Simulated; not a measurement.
## SiC (P6_3mc): I_C, q = +1

How does the lattice of SiC (P6_3mc) respond to I_C at charge +1, and which states lie at the filling edge? The model is a cell of 108 host atoms with 1 C taken out and 1 I put in.

Method: plane-wave PAW DFT, r2SCAN; relaxation and single points of a defect supercell at fixed charge in a uniform background.

### 1. The structure

The cell holds 108 atoms: 54 Si, 53 C and 1 I. Its edges and angles: a = 9.236 Å, b = 9.236 Å, c = 15.108 Å, α = 90.0°, β = 90.0°, γ = 120.0°. It derives from SiC (space group P6_3mc). Nearest the centre at fractional (0.556, 0.444, 0.542): I59 at 0.00 Å, Si89 at 1.89 Å, Si53 at 1.89 Å, Si101 at 1.89 Å, Si51 at 1.89 Å, C23 at 3.08 Å, C47 at 3.08 Å, C11 at 3.08 Å. The cell carries charge +1.

The host's dielectric constants go in as inputs: (7.09, 7.09, 7.35) for the electrons alone, (10.43, 10.43, 10.95) with the ions, computed on the host (DFPT, PBEsol, on the r2SCAN cell), and a cell off the functional's own equilibrium shifts the ionic part.

The cell's shortest repeat is 9.2 Å.

### 2. Geometry, r2SCAN

Each atom starts 0.05 Å or so off its site in a random direction: a symmetric start keeps its symmetry, and would miss off-centre moves and Jahn–Teller distortions. Forces are taken at one point at (¼, ¼, ¼). The cell holds 1 electron fewer than the neutral one, with a uniform background that keeps it neutral on the whole.

File qp1.relax/input.yaml:

```yaml
crystal:
  lattice:
    - [9.23599493, 0.0, 0.0]
    - [-4.61799746, 7.99860624, 0.0]
    - [0.0, 0.0, 15.1078644]
  atoms:
    - { symbol: Si, position: [0.11111111, 0.22222222, 0.8329854] }
    - { symbol: Si, position: [0.22222222, 0.11111111, 0.3329854] }
    - { symbol: Si, position: [0.22222222, 0.11111111, 0.66650102] }
[... 1 atom line left out ...]
    - { symbol: Si, position: [0.0, 0.0, 0.49972248] }
[... 3 atom lines left out ...]
    - { symbol: C, position: [0.11111111, 0.22222222, 0.70799668] }
[... 1 atom line left out ...]
    - { symbol: C, position: [0.22222222, 0.11111111, 0.54152848] }
[... 2 atom lines left out ...]
    - { symbol: Si, position: [0.22222222, 0.44444444, 0.3329854] }
    - { symbol: Si, position: [0.22222222, 0.44444444, 0.66650102] }
[... 1 atom line left out ...]
    - { symbol: Si, position: [0.0, 0.33333333, 0.49972248] }
[... 5 atom lines left out ...]
    - { symbol: C, position: [0.22222222, 0.44444444, 0.54152848] }
[... 5 atom lines left out ...]
    - { symbol: Si, position: [0.0, 0.66666667, 0.49972248] }
[... 2 atom lines left out ...]
    - { symbol: C, position: [0.0, 0.66666667, 0.37436694] }
[... 4 atom lines left out ...]
    - { symbol: Si, position: [0.44444444, 0.22222222, 0.8329854] }
    - { symbol: Si, position: [0.55555556, 0.11111111, 0.3329854] }
    - { symbol: Si, position: [0.55555556, 0.11111111, 0.66650102] }
[... 1 atom line left out ...]
    - { symbol: Si, position: [0.33333333, 0.0, 0.49972248] }
[... 2 atom lines left out ...]
    - { symbol: C, position: [0.33333333, 0.0, 0.37436694] }
    - { symbol: C, position: [0.44444444, 0.22222222, 0.70799668] }
[... 1 atom line left out ...]
    - { symbol: C, position: [0.55555556, 0.11111111, 0.54152848] }
[... 1 atom line left out ...]
    - { symbol: Si, position: [0.44444444, 0.55555556, 0.8329854] }
    - { symbol: Si, position: [0.55555556, 0.44444444, 0.3329854] }
    - { symbol: Si, position: [0.55555556, 0.44444444, 0.66650102] }
[... 1 atom line left out ...]
    - { symbol: Si, position: [0.33333333, 0.33333333, 0.49972248] }
[... 2 atom lines left out ...]
    - { symbol: C, position: [0.33333333, 0.33333333, 0.37436694] }
    - { symbol: C, position: [0.44444444, 0.55555556, 0.70799668] }
[... 1 atom line left out ...]
    - { symbol: I, position: [0.55555556, 0.44444444, 0.54152848] }
[... 2 atom lines left out ...]
    - { symbol: Si, position: [0.55555556, 0.77777778, 0.3329854] }
    - { symbol: Si, position: [0.55555556, 0.77777778, 0.66650102] }
[... 1 atom line left out ...]
    - { symbol: Si, position: [0.33333333, 0.66666667, 0.49972248] }
[... 2 atom lines left out ...]
    - { symbol: C, position: [0.33333333, 0.66666667, 0.37436694] }
[... 2 atom lines left out ...]
    - { symbol: C, position: [0.55555556, 0.77777778, 0.54152848] }
[... 5 atom lines left out ...]
    - { symbol: Si, position: [0.66666667, 0.0, 0.49972248] }
[... 3 atom lines left out ...]
    - { symbol: C, position: [0.77777778, 0.22222222, 0.70799668] }
[... 3 atom lines left out ...]
    - { symbol: Si, position: [0.77777778, 0.55555556, 0.8329854] }
    - { symbol: Si, position: [0.88888889, 0.44444444, 0.3329854] }
    - { symbol: Si, position: [0.88888889, 0.44444444, 0.66650102] }
[... 1 atom line left out ...]
    - { symbol: Si, position: [0.66666667, 0.33333333, 0.49972248] }
[... 2 atom lines left out ...]
    - { symbol: C, position: [0.66666667, 0.33333333, 0.37436694] }
    - { symbol: C, position: [0.77777778, 0.55555556, 0.70799668] }
[... 1 atom line left out ...]
    - { symbol: C, position: [0.88888889, 0.44444444, 0.54152848] }
[... 2 atom lines left out ...]
    - { symbol: Si, position: [0.88888889, 0.77777778, 0.3329854] }
    - { symbol: Si, position: [0.88888889, 0.77777778, 0.66650102] }
[... 1 atom line left out ...]
    - { symbol: Si, position: [0.66666667, 0.66666667, 0.49972248] }
[... 2 atom lines left out ...]
    - { symbol: C, position: [0.66666667, 0.66666667, 0.37436694] }
    - { symbol: C, position: [0.77777778, 0.88888889, 0.70799668] }
[... 1 atom line left out ...]
    - { symbol: C, position: [0.88888889, 0.77777778, 0.54152848] }
    - { symbol: C, position: [0.77777778, 0.88888889, 0.04152848] }
  host:
    repeats: [3, 3, 1]
    atoms:
      - { symbol: Si, position: [0.33333333, 0.66666667, 0.8329854] }
      - { symbol: Si, position: [0.66666667, 0.33333333, 0.3329854] }
      # ... 10 more atoms of the perfect host
total_charge: 1
basis:
  ecutwfc: 500
  xc_grid: 2
hamiltonian:
  xc: r2scan
  pseudopotentials: { kind: paw, paw: { folder: soft_1 } }
kpoints:
  mp_grid: { grid: [1, 1, 1], shift: [0.25, 0.25, 0.25] }
scf:
  occupations: { method: fixed }
  max_iter: 60
output:
  forces: true
  charged_corrections:
    epsilon: [7.09, 7.09, 7.35]
    static_epsilon: [10.43, 10.43, 10.95]
    defect_position: [0.555556, 0.444444, 0.541528]
relax:
  f_tol: 0.02
  max_steps: 80
  random_displacement: { amplitude: 0.05, seed: 9513 }
checkpoint:
  write: "../qp1.relax.run"
  compress: false
  write_wavefunctions: true
  write_every: 100000
```

The run is started by

```
dft run input.yaml --threads 4 --pin off --max-ram 15073MiB --backend cpu --events-out ev --progress --plain --runs-dir out
```

Numbers of over 12 decimals in the logs are rounded to 6 here.

Log:

```text
[... repeated set-up lines and file paths are left out, and long positions are rounded to six places ...]
Engine: dft, x86_64-unknown-linux-gnu
Pseudopotentials: kind: paw
Pseudopotential: Si, paw, valence charge 4, recommended cutoff 500 eV (meta_gga), soft_1/Si.paw
Pseudopotential: C, paw, valence charge 4, recommended cutoff 500 eV (meta_gga), soft_1/C.paw
Pseudopotential: I, paw, valence charge 17, recommended cutoff 500 eV (meta_gga), soft_1/I.paw
Functional definition: r2SCAN
  parameter k0 = 0.174
  parameter k1 = 0.065
  parameter a1 = 4.9479
  exchange = r2scan_x(k0 = k0, k1 = k1, a1 = a1)
  correlation = r2scan_c
Crystal: 108 atoms, lattice volume = 1116.095 Å³
Basis set: ecut = 500 eV, 28399 PW (Γ), exchange–correlation on 144×144×240 points (8 copies of the dense FFT grid, shifted against one another)
Bands: 330, of which v1, the nominal top of the filled ones, is band 222 counted from 1 (221 counted from 0)
Symmetry: 1 space group operations
k-points: 1
Non-local potential: Si, projectors of the file, l = 0: 2, l = 1: 2, l = 2: 1
Non-local potential: C, projectors of the file, l = 0: 2, l = 1: 2, l = 2: 1
Non-local potential: I, projectors of the file, l = 0: 2, l = 1: 2, l = 2: 2, l = 3: 1
PAW form: soft (Blöchl's): semilocal exchange-correlation on the pseudo side does not see the compensation charge
PAW frozen core: Si, regenerated for the run's functional (the file was generated under x = pbe(κ = 0.804, μ = 0.219515), c = pbe(β = 0.066725))
PAW frozen core: C, regenerated for the run's functional (the file was generated under x = pbe(κ = 0.804, μ = 0.219515), c = pbe(β = 0.066725))
PAW frozen core: I, regenerated for the run's functional (the file was generated under x = pbe(κ = 0.804, μ = 0.219515), c = pbe(β = 0.066725))
PAW one-centre angular grid: Si, 302 points (default); XC on 160 Gauss nodes
PAW one-centre angular grid: C, 302 points (default); XC on 219 of its mesh's 2255 points in the sphere
PAW one-centre angular grid: I, 590 points (default); XC on 160 Gauss nodes
Initial density: superposition of atomic densities (chi_scale 0.1, normalization cell, long waves kept (reshape's long-wave potential 0.31 eV rms))
Initial wavefunctions: pseudopotential atomic-orbital guess
Functional: x = r2scan, c = r2scan; τ floored in thin density (d = 2e-4 eV/Å³)
SCF iter   1: F=—  HF=-55456.695671 eV  |F-HF|=—  |Δ(HF+E_count)|=         —  Δρ=1.35e-1  dr2=2.88e2  dr2_τ=2.77e1  ethr=3.10e-3  ⟨swp⟩=5.0  Hψ=1123  notcnv=0  defer=104
preconditioner: auto → Resta (q_TF=auto, 2.340 Å⁻¹)  ε∞=3.9  [insulator: Δε(μ)=0.130 eV  Ē_g=13.703 eV  n_scr=244 (ndim 8)  ℏωp=23.2 eV  f_vac=0.000  ε∞_Penn≈3.9]
SCF iter   2: F=—  HF=-55388.803877 eV  |F-HF|=—  |Δ(HF+E_count)|=    6.79e1  Δρ=4.95e-2  dr2=2.70e1  dr2_τ=3.05e0  ethr=3.10e-3  ⟨swp⟩=6.0  Hψ=720  notcnv=0  defer=104
SCF iter   3: F=—  HF=-55389.699149 eV  |F-HF|=—  |Δ(HF+E_count)|=   8.95e-1  Δρ=2.05e-2  dr2=3.21e0  dr2_τ=7.99e-2  ethr=3.10e-3  ⟨swp⟩=3.0  Hψ=573  notcnv=0  defer=105
SCF iter   4: F=—  HF=-55390.362756 eV  |F-HF|=—  |Δ(HF+E_count)|=   6.64e-1  Δρ=4.44e-3  dr2=2.97e-1  dr2_τ=1.71e-2  ethr=7.24e-4  ⟨swp⟩=3.0  Hψ=561  notcnv=0  defer=105
SCF iter   5: F=—  HF=-55390.376194 eV  |F-HF|=—  |Δ(HF+E_count)|=   1.34e-2  Δρ=8.09e-4  dr2=7.47e-3  dr2_τ=5.06e-4  ethr=6.69e-5  ⟨swp⟩=5.0  Hψ=555  notcnv=0  defer=106
SCF iter   6: F=—  HF=-55390.377803 eV  |F-HF|=—  |Δ(HF+E_count)|=   1.61e-3  Δρ=2.79e-4  dr2=1.53e-3  dr2_τ=8.88e-5  ethr=1.68e-6  ⟨swp⟩=4.0  Hψ=552  notcnv=0  defer=106
SCF iter   7: F=—  HF=-55390.377832 eV  |F-HF|=—  |Δ(HF+E_count)|=   2.91e-5  Δρ=7.53e-5  dr2=1.19e-4  dr2_τ=3.71e-6  ethr=3.44e-7  ⟨swp⟩=3.0  Hψ=450  notcnv=0  defer=106
SCF iter   8: F=—  HF=-55390.377837 eV  |F-HF|=—  |Δ(HF+E_count)|=   4.72e-6  Δρ=4.41e-5  dr2=3.36e-5  dr2_τ=1.44e-6  ethr=2.69e-8  ⟨swp⟩=3.0  Hψ=449  notcnv=0  defer=106
SCF iter   9: F=-55390.377833 eV  HF=-55390.377834 eV  |F-HF|=1.33e-6  |Δ(HF+E_count)|=   2.81e-6  Δρ=1.20e-5  dr2=2.55e-6  dr2_τ=1.37e-7  ethr=2.25e-9  ⟨swp⟩=6.0  Hψ=1032  notcnv=0
SCF 1 converged in 9 iterations: F = -55390.377833 eV  dr2 = 2.55e-6
  greatest PAW one-centre occupation: 1.000 electrons in one spin orbital (limit 2), on the I atom at site 58 (counted from 0), in its partial waves of l = 2
relax step   1: F+E_penalty+E_count = -55390.37783297 eV  Δ(F+E_penalty+E_count) = +0.000e0 eV  max|allowed force component| = 2.605e1 eV/Å  Δτ_max = 0.0000 Å  (9 SCF iters, dr2 threshold 1.00e-5 eV, accepted)
[... the SCF cycles and remarks between the steps are left out from here to the last step ...]
relax step   2: F+E_penalty+E_count = -55404.18207970 eV  Δ(F+E_penalty+E_count) = -1.380e1 eV  max|allowed force component| = 1.075e1 eV/Å  Δτ_max = 0.1950 Å  (6 SCF iters, dr2 threshold 1.00e-4 eV, accepted)
relax step   3: F+E_penalty+E_count = -55411.39777704 eV  Δ(F+E_penalty+E_count) = -7.216e0 eV  max|allowed force component| = 5.394e0 eV/Å  Δτ_max = 0.1965 Å  (6 SCF iters, dr2 threshold 1.00e-4 eV, accepted)
relax step   4: F+E_penalty+E_count = -55413.46453380 eV  Δ(F+E_penalty+E_count) = -2.067e0 eV  max|allowed force component| = 8.904e-1 eV/Å  Δτ_max = 0.2000 Å  (6 SCF iters, dr2 threshold 1.00e-4 eV, accepted)
relax step   5: F+E_penalty+E_count = -55413.68693518 eV  Δ(F+E_penalty+E_count) = -2.224e-1 eV  max|allowed force component| = 3.314e-1 eV/Å  Δτ_max = 0.0758 Å  (5 SCF iters, dr2 threshold 4.95e-5 eV, accepted)
relax step   6: F+E_penalty+E_count = -55413.70267495 eV  Δ(F+E_penalty+E_count) = -1.574e-2 eV  max|allowed force component| = 2.851e-1 eV/Å  Δτ_max = 0.0418 Å  (5 SCF iters, dr2 threshold 6.86e-6 eV, accepted)
relax step   7: F+E_penalty+E_count = -55413.70741266 eV  Δ(F+E_penalty+E_count) = -4.738e-3 eV  max|allowed force component| = 7.804e-2 eV/Å  Δτ_max = 0.0097 Å  (4 SCF iters, dr2 threshold 1.13e-5 eV, accepted)
relax step   8: F+E_penalty+E_count = -55413.70913922 eV  Δ(F+E_penalty+E_count) = -1.727e-3 eV  max|allowed force component| = 6.719e-2 eV/Å  Δτ_max = 0.0068 Å  (5 SCF iters, dr2 threshold 4.56e-7 eV, accepted)
relax step   9: F+E_penalty+E_count = -55413.71079441 eV  Δ(F+E_penalty+E_count) = -1.655e-3 eV  max|allowed force component| = 6.829e-2 eV/Å  Δτ_max = 0.0152 Å  (7 SCF iters, accepted)
relax step  10: F+E_penalty+E_count = -55413.70006714 eV  Δ(F+E_penalty+E_count) = +1.073e-2 eV  max|allowed force component| = 2.053e-1 eV/Å  Δτ_max = 0.0377 Å  (6 SCF iters, dr2 threshold 3.46e-6 eV, rejected (line search))
[...]
relax step  16: F+E_penalty+E_count = -55413.71796201 eV  Δ(F+E_penalty+E_count) = -2.183e-3 eV  max|allowed force component| = 8.744e-2 eV/Å  Δτ_max = 0.0158 Å  (5 SCF iters, dr2 threshold 6.31e-6 eV, accepted)
relax step  17: F+E_penalty+E_count = -55413.72038694 eV  Δ(F+E_penalty+E_count) = -2.425e-3 eV  max|allowed force component| = 9.987e-2 eV/Å  Δτ_max = 0.0180 Å  (5 SCF iters, dr2 threshold 7.65e-6 eV, accepted)
relax step  18: F+E_penalty+E_count = -55413.52823488 eV  Δ(F+E_penalty+E_count) = +1.922e-1 eV  max|allowed force component| = 1.557e0 eV/Å  Δτ_max = 0.1997 Å  (6 SCF iters, dr2 threshold 9.97e-6 eV, rejected (line search))
relax step  19: F+E_penalty+E_count = -55413.72305323 eV  Δ(F+E_penalty+E_count) = -2.666e-3 eV  max|allowed force component| = 7.313e-2 eV/Å  Δτ_max = 0.0203 Å  (8 SCF iters, accepted)
relax step  20: F+E_penalty+E_count = -55413.71476004 eV  Δ(F+E_penalty+E_count) = +8.293e-3 eV  max|allowed force component| = 2.396e-1 eV/Å  Δτ_max = 0.0483 Å  (6 SCF iters, dr2 threshold 2.87e-6 eV, rejected (line search))
relax step  21: F+E_penalty+E_count = -55413.72570640 eV  Δ(F+E_penalty+E_count) = -2.653e-3 eV  max|allowed force component| = 3.795e-2 eV/Å  Δτ_max = 0.0235 Å  (7 SCF iters, accepted)
relax step  22: F+E_penalty+E_count = -55413.72296743 eV  Δ(F+E_penalty+E_count) = +2.739e-3 eV  max|allowed force component| = 2.738e-1 eV/Å  Δτ_max = 0.0127 Å  (6 SCF iters, rejected (line search))
SCF iter   1: F=—  HF=-55413.726744 eV  |F-HF|=—  |Δ(HF+E_count)|=         —  Δρ=4.41e-4  dr2=2.30e-3  dr2_τ=1.86e-3  ethr=7.60e-6  ⟨swp⟩=6.0  Hψ=629  notcnv=0  defer=106
SCF iter   2: F=—  HF=-55413.726787 eV  |F-HF|=—  |Δ(HF+E_count)|=   4.23e-5  Δρ=2.47e-4  dr2=5.93e-4  dr2_τ=5.25e-6  ethr=5.18e-7  ⟨swp⟩=2.0  Hψ=463  notcnv=0  defer=106
SCF iter   3: F=—  HF=-55413.726766 eV  |F-HF|=—  |Δ(HF+E_count)|=   2.07e-5  Δρ=5.94e-5  dr2=9.28e-5  dr2_τ=2.58e-6  ethr=1.34e-7  ⟨swp⟩=2.0  Hψ=452  notcnv=0  defer=106
SCF iter   4: F=—  HF=-55413.726309 eV  |F-HF|=—  |Δ(HF+E_count)|=   4.57e-4  Δρ=2.32e-5  dr2=8.59e-6  dr2_τ=2.00e-7  ethr=2.09e-8  ⟨swp⟩=2.0  Hψ=351  notcnv=0  defer=106
SCF iter   5: F=—  HF=-55413.726310 eV  |F-HF|=—  |Δ(HF+E_count)|=   8.86e-7  Δρ=6.99e-6  dr2=5.69e-7  dr2_τ=3.49e-8  ethr=1.93e-9  ⟨swp⟩=2.0  Hψ=452  notcnv=0  defer=106
SCF iter   6: F=-55413.726310 eV  HF=-55413.726310 eV  |F-HF|=1.49e-8  |Δ(HF+E_count)|=   1.46e-7  Δρ=1.95e-6  dr2=3.36e-8  dr2_τ=2.21e-9  ethr=2.25e-11  ⟨swp⟩=5.0  Hψ=996  notcnv=0
SCF 23 converged in 6 iterations: F = -55413.726310 eV  dr2 = 3.36e-8
relax step  23: F+E_penalty+E_count = -55413.72630970 eV  Δ(F+E_penalty+E_count) = -6.033e-4 eV  max|allowed force component| = 1.944e-2 eV/Å  Δτ_max = 0.0061 Å  (6 SCF iters, accepted)
NSCF: frozen V_eff on 1 k-points
the band table was solved once a step of the walk had ended and its energy, with any forces and stress, was formed, with the checks that follow a solve (1715 applications of the Hamiltonian). They found nothing against the state; [...]
iter 1 solved again at ethr=7.61e-12 eV; its pass at ethr=3.10e-3 eV (dr2=3.38e-8 eV) is discarded
SCF iter   1: F=—  HF=-55413.726310 eV  |F-HF|=—  |Δ(HF+E_count)|=         —  Δρ=1.95e-6  dr2=3.37e-8  dr2_τ=2.21e-9  ethr=7.61e-12  ⟨swp⟩=1.0  Hψ=917  notcnv=0
SCF iter   2: F=-55413.726310 eV  HF=-55413.726310 eV  |F-HF|=8.35e-9  |Δ(HF+E_count)|=   1.25e-8  Δρ=1.18e-6  dr2=1.17e-8  dr2_τ=2.21e-10  ethr=7.58e-12  ⟨swp⟩=3.0  Hψ=778  notcnv=0
SCF 24 converged in 2 iterations: F = -55413.726310 eV  dr2 = 1.17e-8
NSCF: frozen V_eff on 1 k-points
the band table was solved once a step of the walk had ended and its energy, with any forces and stress, was formed, with the checks that follow a solve (1076 applications of the Hamiltonian). They found nothing against the state; [...]
SCF converged after 2 iterations
Free energy (F): -55413.726310 eV
Harris-Foulkes:  -55413.726310 eV  (|F-HF|=8.35e-9)
Internal energy: -55413.726310 eV  (E = F + TS)
E sigma→0 (E₀):  -55413.726310 eV
Fermi energy:    11.535039 eV
--- Per-component energies (eV) ---
  E_band       = 1109.543910
  E_kinetic    = 7303.540577
  E_local      = -7287.033302  (includes V_loc(G=0)·N_el)
  E_nonlocal   = 2477.218072
  E_hartree    = 2788.847497
  E_xc         = -5535.818364
  E_vxc        = -6422.414495  (∫ρ·V_xc dr)
  E_paw        = -38179.490216  (= ΣΔE_a)
  E_vpaw       = -839.241138  (= ΣTr[D̂ρ^β])
  E_aug_tail   = 0.000122  (compensation charges beyond the density's cutoff)
  E_vtau       = 299.779311  (kinetic-family band-sum trace: ∫τ·v_τ [+ j·A + Jᵃ·Aᵃ] dr)
  E_ewald      = -16975.623383
  E_core_change = -5.367313  (= ΣΔE_core)
  E_smearing   = -0.000000  (= −TS)
  E_closure    = 0.000000  (closes the sum)
  E_deformation_potential = 18.384194  (in the stress; not in F)
  Σ components = -55413.726310   (vs F -55413.726310, Δ=0.00e0)
--- Forces (eV/Å), atoms counted from 1 ---
  atom   1  Si    -0.00008705    -0.00007440     0.00254780
  atom   2  Si    -0.00168450    -0.00099602     0.00160834
  [... 8 atoms left out ...]
  atom  11  C     -0.00142189     0.00046141    -0.00064700
  [... 11 atoms left out ...]
  atom  23  C      0.00124586    -0.00050004    -0.00101200
  [... 23 atoms left out ...]
  atom  47  C      0.00093970    -0.00169739     0.00030098
  [... 3 atoms left out ...]
  atom  51  Si    -0.00233832     0.00653885    -0.00916145
  [... 1 atom left out ...]
  atom  53  Si     0.01131017    -0.00013085     0.00038097
  [... 5 atoms left out ...]
  atom  59  I      0.00864759    -0.00293319    -0.00926688
  [... 11 atoms left out ...]
  atom  71  C     -0.00951410     0.00078061     0.00352691
  [... 17 atoms left out ...]
  atom  89  Si    -0.00218364    -0.00321171    -0.00535146
  [... 11 atoms left out ...]
  atom 101  Si    -0.00100733     0.01939911    -0.00341301
  [... 5 atoms left out ...]
  atom 107  C      0.00623782    -0.00412748     0.00280876
  [... 1 atom left out ...]
  max |Σ_I F_I| component: 2.09e-2 eV/Å
--- Charged-cell corrections in eV (Makov–Payne, q = +1.000 e, ε = [10.430, 10.430, 10.950]) ---
  F (periodic)     = -55413.726310  (uncorrected; the corrections below are reported, never added to it)
  E_corr1          = +0.166523  (monopole, q²α_M/2ε̄L, of the cell on which ε is isotropic)
  F Makov-Payne    = -55413.559787  (F + E_corr1; no measured alignment; for a localised charge, not one spread in a band: unchecked)
  no potential alignment in this run, which stands beside a crystal: run the host's input off dft write-host-input, and read the two finished runs by dft place-levels (neither reads a slab, a wire or a sheet, whose cell leaves a vacuum)
--- Band table (eV) ---
  k-point 0: bands = ["-37.5937", "-37.5909", "-37.5622", "-37.5596", [... 322 left out ...] "18.4043", "18.4531", "18.4686", "18.5028"]
--- Relaxed structure (23 steps of the walk, 19 accepted, 0 SCFs on fresh bases) ---
  F+E_penalty+E_count = -55413.72630970 eV   max|allowed force component| = 1.944e-2 eV/Å
  atoms:
    - { symbol: Si, position: [0.111494, 0.220192, 0.834198] }
    - { symbol: Si, position: [0.220505, 0.108917, 0.328945] }
    [... 8 atoms left out ...]
    - { symbol: C, position: [0.216570, 0.102446, 0.543116] }
    [... 11 atoms left out ...]
    - { symbol: C, position: [0.219157, 0.444647, 0.542091] }
    [... 23 atoms left out ...]
    - { symbol: C, position: [0.553246, 0.105582, 0.541949] }
    [... 3 atoms left out ...]
    - { symbol: Si, position: [0.555427, 0.441868, 0.703380] }
    [... 1 atom left out ...]
    - { symbol: Si, position: [0.273921, 0.300697, 0.488780] }
    [... 5 atoms left out ...]
    - { symbol: I, position: [0.559321, 0.457719, 0.542630] }
    [... 11 atoms left out ...]
    - { symbol: C, position: [0.551482, 0.779797, 0.544342] }
    [... 17 atoms left out ...]
    - { symbol: Si, position: [0.690222, 0.306686, 0.489737] }
    [... 11 atoms left out ...]
    - { symbol: Si, position: [0.711099, 0.753342, 0.484067] }
    [... 5 atoms left out ...]
    - { symbol: C, position: [0.896391, 0.779203, 0.545076] }
    [... 1 atom left out ...]
```

It took 4.3 min on 4 threads of Intel Xeon 6975P-C (Granite Rapids), shared host; peak memory 3.2 GiB; 16 min of CPU time.

(Continued in part 2 of 2.)

[Logs are printed without paths, hosts, clocks, repeated set-up lines and the standing remarks that a program may print on its own settings, such as how far it seeks lower states.]

[Hosts, paths, dates, database ids (printed as entryN), source tags and the programs' standing remarks are cut or masked in the printed files.]

[A defect's name tells the site on which it was built; relaxed atoms can leave that site.]

[For some hosts the program warned that the k-mesh of the response run may be too coarse for force constants and the static dielectric constant; such warnings are not shown here.]
